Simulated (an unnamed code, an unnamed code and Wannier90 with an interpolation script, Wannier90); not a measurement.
# G0W0 band structure of AlAs (F-43m)

Aim: the G0W0 bands of AlAs (F-43m) along the symmetry lines, with the gap off the mesh.

Program: the unnamed code. Level of theory: LDA, Wannier functions and G0W0, plane waves, PAW. Results are calculated unless marked as measured.

**The experiments to reproduce.**

- Gap 3.018 eV: lowest direct gap at Gamma; earlier measurement quoted from literature, technique not stated; 300 K; bulk crystal (pure AlAs, literature value used as model input) (quoted in “Simultaneous Measurement of Mid-Infrared Refractive Indices in Thin-Film Heterostructures: Methodology and Results for GaAs/AlGaAs”, 2023, arxiv:2301.08293).

Most raw output is cut from this account.

### 1. Set-up

Symmetry: F-43m, No. 216, cubic system. The conventional cell has a = 5.661 Å, b = 5.661 Å, c = 5.661 Å, α = 90.00°, β = 90.00°, γ = 90.00°. Nearest to Al lie 4 As at 2.45 Å. As has 4 Al at 2.45 Å nearest. Farther neighbours are not listed.

As a file:

```cif
data_structure
_symmetry_space_group_name_H-M 'P 1'
_symmetry_Int_Tables_number 1
_cell_length_a 4.0028
_cell_length_b 4.0028
_cell_length_c 4.0028
_cell_angle_alpha 60.000
_cell_angle_beta 60.000
_cell_angle_gamma 60.000
_cell_volume 45.35
loop_
_atom_site_label
_atom_site_type_symbol
_atom_site_fract_x
_atom_site_fract_y
_atom_site_fract_z
_atom_site_occupancy
Al1 Al 0.00000 0.00000 0.00000 1
As2 As 0.75000 0.75000 0.75000 1
```

The cell and positions come from the Crystallography Open Database and are kept as given unless a step says otherwise. The default PAW set here is soft_2. Its files were made with PBE.

### 2. LDA bands

Levels along a band path, at the cheap level, show where the edges lie and whether the meshes to come will hold them.

This step: DFT, LDA, plane waves, PAW.

input.yaml

```yaml
crystal:
  lattice:
    - [0.0, 2.8304, 2.8304]
    - [2.8304, 0.0, 2.8304]
    - [2.8304, 2.8304, 0.0]
  atoms:
    - { symbol: Al, position: [0.0, 0.0, 0.0] }
    - { symbol: As, position: [0.75, 0.75, 0.75] }
kpoints:
  mp_grid: { grid: [8, 8, 8] }
  band_path:
    path:
      - [[0.0, 0.0, 0.0], [-0.5, -0.5, 0.0], [-0.375, -0.375, 0.25]]
      - [[-0.375, 0.0, 0.375], [0.0, 0.0, 0.0], [0.0, 0.0, 0.5], [-0.5, -0.25, 0.25], [-0.5, -0.5, 0.0]]
    npoints: 10
hamiltonian:
  xc: lda
scf:
  occupations: { method: fermi_dirac, width: 0.02 }
  n_extra_bands: 30
output:
  eigenvalues: true
  fatbands: true
  write_density: true
  write_potential: true
  elf: true
  volumetric_format: npy
```

The run is started by

```console
$ dft run input.yaml --threads 12 --pin off --max-ram 22118MiB --backend cpu --events-out ev --progress --plain --runs-dir out
```

It took 1.6 s on 12 threads of Arm Neoverse V2, shared host; peak memory 0.42 GiB; 13 s of CPU time.

This step gave:

```
filled bands         : 9
gap                  : 1.351 eV
valence top at       : Γ
conduction bottom at : X
least direct gap     : 1.849 eV
```

The gap is indirect, with the least direct gap 0.50 eV higher.

Electronic bands along the path, in eV, zero at the top of the highest nominally filled band:

```csv
point,band 6,band 7,band 8,band 9,band 10,band 11,band 12,band 13
Γ,-11.91,0.00,0.00,0.00,1.85,4.27,4.27,4.27
halfway,-11.14,-3.25,-1.34,-1.34,2.52,3.68,6.79,6.79
X,-9.97,-5.44,-2.17,-2.17,1.35,2.21,10.19,10.19
halfway,-9.96,-5.36,-2.72,-2.07,1.71,2.95,9.44,9.45
U,-10.00,-5.18,-3.42,-1.80,2.15,4.90,8.11,8.20
jump to K,-10.00,-5.18,-3.42,-1.80,2.15,4.90,8.11,8.20
halfway,-11.08,-3.71,-2.00,-0.45,3.61,4.88,5.15,5.83
Γ,-11.91,0.00,0.00,0.00,1.85,4.27,4.27,4.27
halfway,-11.34,-3.41,-0.48,-0.48,2.49,4.88,4.88,6.32
L,-10.51,-5.58,-0.82,-0.82,2.02,4.65,4.65,7.60
halfway,-10.25,-5.27,-2.70,-1.54,3.59,4.17,6.63,7.56
W,-9.93,-5.09,-3.19,-2.83,4.25,5.57,5.62,5.99
halfway,-9.95,-5.29,-2.70,-2.54,2.42,3.32,8.03,8.77
X,-9.97,-5.44,-2.17,-2.17,1.35,2.21,10.19,10.19
```

Electrostatic potential energy in the ac plane of a cell with a along [110], b along [-110] and c along [001] of the cube at fractional y = 0.000, with atoms of Al and As within 0.2 Å of it. With pseudopotentials it is smooth inside the atoms' cores, unlike the true potential.

Ten even steps from '_' (-11 eV) to '@' (11 eV), each cell a mean:
```
==__::##%%@@@@%%==__::==__::##%%@@@@%%==__::
__..==##@@@@@@%%**::____..==##@@@@@@%%**::__
==**##%%@@@@@@@@%%**++==**##%%@@@@@@@@%%**++
%%%%@@@@@@@@@@@@@@%%%%%%%%@@@@@@@@@@@@@@%%%%
@@@@@@@@@@@@@@@@@@@@@@@@@@@@@@@@@@@@@@@@@@@@
@@@@@@@@@@@@@@@@@@@@@@@@@@@@@@@@@@@@@@@@@@@@
@@@@@@@@@@@@@@@@@@@@@@@@@@@@@@@@@@@@@@@@@@@@
@@@@@@@@%%%%%%@@@@@@@@@@@@@@@@%%%%%%@@@@@@@@
@@@@@@##==----**%%@@@@@@@@@@##==----**%%@@@@
@@@@%%--..--::..**@@@@@@@@%%--..--::..**@@@@
@@%%**..**@@@@..==%%@@@@%%**..**@@@@..==%%@@
####**..**@@@@..==########**..**@@@@..==####
::--++--..==::..++++::::--++--..==::..++++::
..__--**==::--++++..__..__--**==::--++++..__
++....**%%%%%%##==__==++....**%%%%%%##==__==
```
Columns run along a (8.0 Å; values clipped at the 3rd and 97th percentile), rows up along c (5.7 Å), edges of the conventional cell, whose origin can differ from the input's. Atoms in or near the plane, at fractional coordinates: Al at (0.50, 0.00), Al at (0.00, 0.00), As at (0.75, 0.25), As at (0.25, 0.25).

Valence density in the ac plane of a cell with a along [110], b along [-110] and c along [001] of the cube at fractional y = 0.000, with atoms of Al and As within 0.2 Å of it. It is the smooth field of the valence electrons, not physical close to the nuclei.

Ten steps, logarithmic in the rise over the least value, from '_' (0 e/Å³) to '@' (23 e/Å³), each cell a mean:
```
____________________________________________
____________________________________________
..__________________....__________________..
____________________________________________
____________________________________________
____________________________________________
____________________________________________
________......________________......________
______..::::::..____________..::::::..______
____..::==**++--..________..::==**++--..____
____..--##@@%%++::..______..--##@@%%++::..__
__..::--##@@@@++::....__..::--##@@@@++::....
....::::==**++--::........::::==**++--::....
__....::::::::::::..____....::::::::::::..__
____................______................__
```
Columns run along a (8.0 Å), rows up along c (5.7 Å), edges of the conventional cell, whose origin can differ from the input's. Atoms in or near the plane, at fractional coordinates: Al at (0.50, 0.00), Al at (0.00, 0.00), As at (0.75, 0.25), As at (0.25, 0.25).

### 3. Overlaps and projections on 16×16×16

This step: overlaps and projections of LDA states for Wannier90, plane waves, PAW.

input.yaml, the sections that differ from step 2:

```yaml
kpoints:
  mp_grid: { grid: [8, 8, 8] }
scf:
  occupations: { method: fixed }
  n_extra_bands: 30
output:
  wannier:
    kmesh: [16, 16, 16]
    projections:
      - { species: Al, l: s, shell: 3 }
      - { species: Al, l: p, shell: 3 }
      - { species: As, l: p, shell: 4 }
    minimise: false
    seedname: w
    disentanglement: { window: [0.39, 17.61], frozen_window: [0.39, 10.37] }
# crystal, hamiltonian: as in step 2
```

Wall time 11 s (12 threads); peak memory 2.9 GiB.

### 4. Wannier functions by Wannier90 (Al:3s Al:3p As:4p) on 16×16×16

Localised functions give a small Hamiltonian that interpolates between mesh points at no cost.

This step: maximally localised Wannier functions from the overlaps of LDA states (plane waves, PAW).

w.win

```
num_iter = 1200
conv_tol = 1.0e-8
conv_window = 5
dis_num_iter = 4000
dis_conv_tol = 1.0e-8
dis_mix_ratio = 0.7
write_hr = true
use_ws_distance = false
num_print_cycles = 50
! dft wannier90 interface
! projections by site (counted from 0) and shell: 0 3S, 0 3P, 1 4P
! states of the run's bands (counted from 1): 1-19
num_bands = 19
num_wann  = 7
dis_win_min = 0.39
dis_win_max = 17.61
dis_froz_min = 0.39
dis_froz_max = 10.37
guiding_centres = true

begin unit_cell_cart
Ang
                      0.0                   2.8304                   2.8304
                   2.8304                      0.0                   2.8304
                   2.8304                   2.8304                      0.0
end unit_cell_cart

begin atoms_frac
Al                       0.0                      0.0                      0.0
As                      0.75                     0.75                     0.75
end atoms_frac

mp_grid = 16 16 16

[... the mesh's points ...]
```

The run is started by

```console
$ OMP_NUM_THREADS=1 mpirun -n 8 wannier90.x w > wannier90.x.log
```

This step gave:

```yaml
gauge_invariant_spread: 21.41 Å²
diagonal_spread: 0.2723 Å²
off_diagonal_spread: 5.655 Å²
total_spread: 27.33 Å²
disentanglement_steps: 282
r_m_s_interpolation_error: 0.002348 eV
r_m_s_error_near_the_gap: 0.003034 eV
```

Near the gap the model misses directly solved bands by 3.0 meV r.m.s. and by 20 meV at most in the window tested. This tests the starting bands, not the corrections carried with them.

Wannier functions, by row:

```csv
function,x (Å),y (Å),z (Å),spread (Å²),nearest atom,distance (Å)
1,0,0,0,3.957,Al1,0
2,0,0,0,4.604,Al1,0
3,0,0,0,4.604,Al1,0
4,0,0,0,4.604,Al1,0
5,4.246,4.246,4.246,3.188,As2,0
6,4.246,4.246,4.246,3.188,As2,0
7,4.246,4.246,4.246,3.188,As2,0
```

Frozen up to 4.25 eV; above it the model need not follow the bands. The electronic bands at the labelled points (eV, zero at the valence-band top):

```csv
point,band 7,band 8,band 9,band 10,band 11,band 12,band 13
Γ,0.00,0.00,0.00,1.85,4.27,4.27,4.27
halfway,-3.25,-1.34,-1.34,2.52,3.68,6.79,6.79
X,-5.44,-2.17,-2.17,1.35,2.21,10.19,10.19
halfway,-5.36,-2.72,-2.07,1.71,2.95,9.44,9.45
U,-5.18,-3.42,-1.80,2.15,5.09,8.14,8.20
jump to K,-5.18,-3.42,-1.80,2.15,5.09,8.14,8.20
halfway,-3.71,-2.00,-0.45,3.61,4.93,5.16,6.10
Γ,0.00,0.00,0.00,1.85,4.27,4.27,4.27
halfway,-3.41,-0.48,-0.48,2.49,4.95,4.95,6.45
L,-5.58,-0.82,-0.82,2.02,4.74,4.74,7.75
halfway,-5.27,-2.70,-1.54,3.59,4.17,6.72,7.90
W,-5.09,-3.19,-2.83,4.25,5.57,5.62,7.78
halfway,-5.29,-2.70,-2.54,2.42,3.32,8.03,9.67
X,-5.44,-2.17,-2.17,1.35,2.21,10.19,10.19
```

The same for Kohn-Sham, solved directly:

```csv
point,band 7,band 8,band 9,band 10,band 11,band 12,band 13
Γ,0.00,0.00,0.00,1.85,4.27,4.27,4.27
X,-5.44,-2.17,-2.17,1.35,2.21,10.19,10.19
U,-5.18,-3.42,-1.80,2.15,4.90,8.11,8.20
K,-5.18,-3.42,-1.80,2.15,4.90,8.11,8.20
Γ,0.00,0.00,0.00,1.85,4.27,4.27,4.27
L,-5.58,-0.82,-0.82,2.02,4.65,4.65,7.60
W,-5.09,-3.19,-2.83,4.25,5.57,5.62,5.99
X,-5.44,-2.17,-2.17,1.35,2.21,10.19,10.19
```

### 5. G0W0 at every point of the mesh: 8×8×8 mesh, 208 empty bands, screening to 160 eV

G0W0 replaces the xc potential by the self-energy, built once from these orbitals. Only a window of levels is corrected, while the sums run over the empty bands that the input names.

This step: G0W0 on LDA, plane waves, PAW.

input.yaml, the sections that differ from step 3:

```yaml
scf:
  occupations: { method: fixed }
gw:
  n_empty_bands: 208
  ecut_chi: 160.0
  qp_bands: [v3, c4]
  screening: { model: contour_deformation }
# crystal, kpoints, hamiltonian: as in step 3
# output: removed
```

The run is started by

```console
$ dft run input.yaml --threads 12 --pin off --max-ram 22118MiB --backend cpu --events-out ev --progress --plain --runs-dir out
```

It took 8.6 min on 12 threads; peak memory 1.7 GiB.

This step gave:

```
bands summed                                 : 217
RPA ε∞ on this mesh (eigenvalues)            : 9.583, 9.583, 9.583
plane waves in the screening matrix          : 181
q-points in the mesh                         : 512
G0W0 gap on the mesh                         : 2.076 eV
k of the valence top                         : 0, 0, 0
k of the conduction bottom                   : 0, -0.5, -0.5
starting gap on the mesh                     : 1.351 eV
Z at the valence top                         : 0.7689
Z at the conduction bottom                   : 0.7888
least direct G0W0 gap on the computed points : 2.941 eV
```

The gap on the mesh goes from 1.35 eV to 2.08 eV, a correction of +0.72 eV. Between the two edge states, bare exchange in place of the xc potential would open the gap by 5.34 eV, and correlation takes back 4.61 eV.

### 6. Interpolating the corrections

A script adds the corrections, carried to the Wannier functions and back, to the LDA levels, along the path and on a 18×18×18 mesh.

```
G0W0 gap over the zone     : 2.076 eV
valence top at             : Γ
conduction bottom at       : X
starting gap over the zone : 1.351 eV
least direct G0W0 gap      : 2.941 eV
G0W0 gap on the mesh       : 2.076 eV
valence width, start       : 5.582 eV
valence width, G0W0        : 5.568 eV
gap by a rigid shift       : 2.076 eV
```

Levels solved directly plus the interpolated quasiparticle correction. Limits: finite bands, cutoff and mesh; no spin-orbit coupling. The quasiparticle bands at the labelled points (eV, zero at the valence-band top of each set):

```csv
point,band 7,band 8,band 9,band 10
Γ,0.00,0.00,0.00,2.94
halfway,-3.20,-1.39,-1.39,3.32
X,-5.42,-2.25,-2.25,2.07
halfway,-5.34,-2.79,-2.15,2.45
U,-5.15,-3.48,-1.87,2.93
jump to K,-5.15,-3.48,-1.87,2.93
halfway,-3.68,-2.04,-0.48,4.60
Γ,0.00,0.00,0.00,2.94
halfway,-3.40,-0.49,-0.49,3.46
L,-5.57,-0.86,-0.86,2.96
halfway,-5.25,-2.74,-1.59,4.45
W,-5.07,-3.26,-2.88,4.97
halfway,-5.27,-2.77,-2.60,3.16
X,-5.42,-2.25,-2.25,2.07
```

The same for LDA:

```csv
point,band 7,band 8,band 9,band 10
Γ,0.00,0.00,0.00,1.85
X,-5.44,-2.17,-2.17,1.35
U,-5.18,-3.42,-1.80,2.15
K,-5.18,-3.42,-1.80,2.15
Γ,0.00,0.00,0.00,1.85
L,-5.58,-0.82,-0.82,2.02
W,-5.09,-3.19,-2.83,4.25
X,-5.44,-2.17,-2.17,1.35
```

Minima of the lowest conduction band, from levels solved directly at the displaced points, plus the interpolated correction; masses are left empty at degenerate points, on flat bands and where the interpolated correction rules the curvature; G0W0 masses are rough. Conduction valleys, by row:

```csv
point,k (reciprocal lattice),valleys in the zone,G0W0 level above the valence top (eV),LDA level above the valence top (eV),G0W0 principal masses (m_e),LDA principal masses (m_e)
X,-0.500 -0.500 0.000,3,2.076,1.351,0.225 0.225 0.744,0.235 0.235 0.842
Γ,0.000 0.000 0.000,1,2.941,1.849,0.139 0.139 0.139,0.105 0.105 0.105
L,0.000 0.000 -0.500,4,2.957,2.017,0.150 0.150 1.782,0.139 0.139 1.651
```

Second differences of levels solved directly at the displaced points, plus the interpolated correction, at the quasiparticle band edges; no spin-orbit coupling; left empty where the band is flat or the interpolated correction rules the curvature. Effective masses, by row:

```csv
carrier,point,Cartesian direction,band,LDA mass (m_e),G0W0 mass (m_e)
hole,Γ,100,9,0.48,0.473
hole,Γ,100,8,0.48,0.473
hole,Γ,010,9,0.48,0.473
hole,Γ,010,8,0.48,0.473
hole,Γ,001,9,0.48,0.473
hole,Γ,001,8,0.48,0.473
hole,Γ,110,8,0.48,0.473
hole,Γ,110,7,0.09,0.113
hole,Γ,111,9,1.217,1.572
hole,Γ,111,8,1.217,1.572
hole,Γ,111,7,0.086,0.105
electron,X,100,10,0.235,0.225
electron,X,010,10,0.235,0.225
electron,X,001,10,0.843,0.744
electron,X,110,10,0.235,0.225
electron,X,111,10,0.309,0.293
```

[end of part 1 of 2]

[Paths, hosts, dates, memory and timing lines, banners, echoed tables and standing remarks are left out of the program output.]

[Logs are printed without paths, hosts, clocks, repeated set-up lines and the standing remarks that a program may print on its own settings, such as how far it seeks lower states.]

[Runs of the session that timed out or met a known fault of the program may be left out.]

[Hosts, paths, dates, database ids (printed as entryN), source tags and the programs' standing remarks are cut or masked in the printed files.]
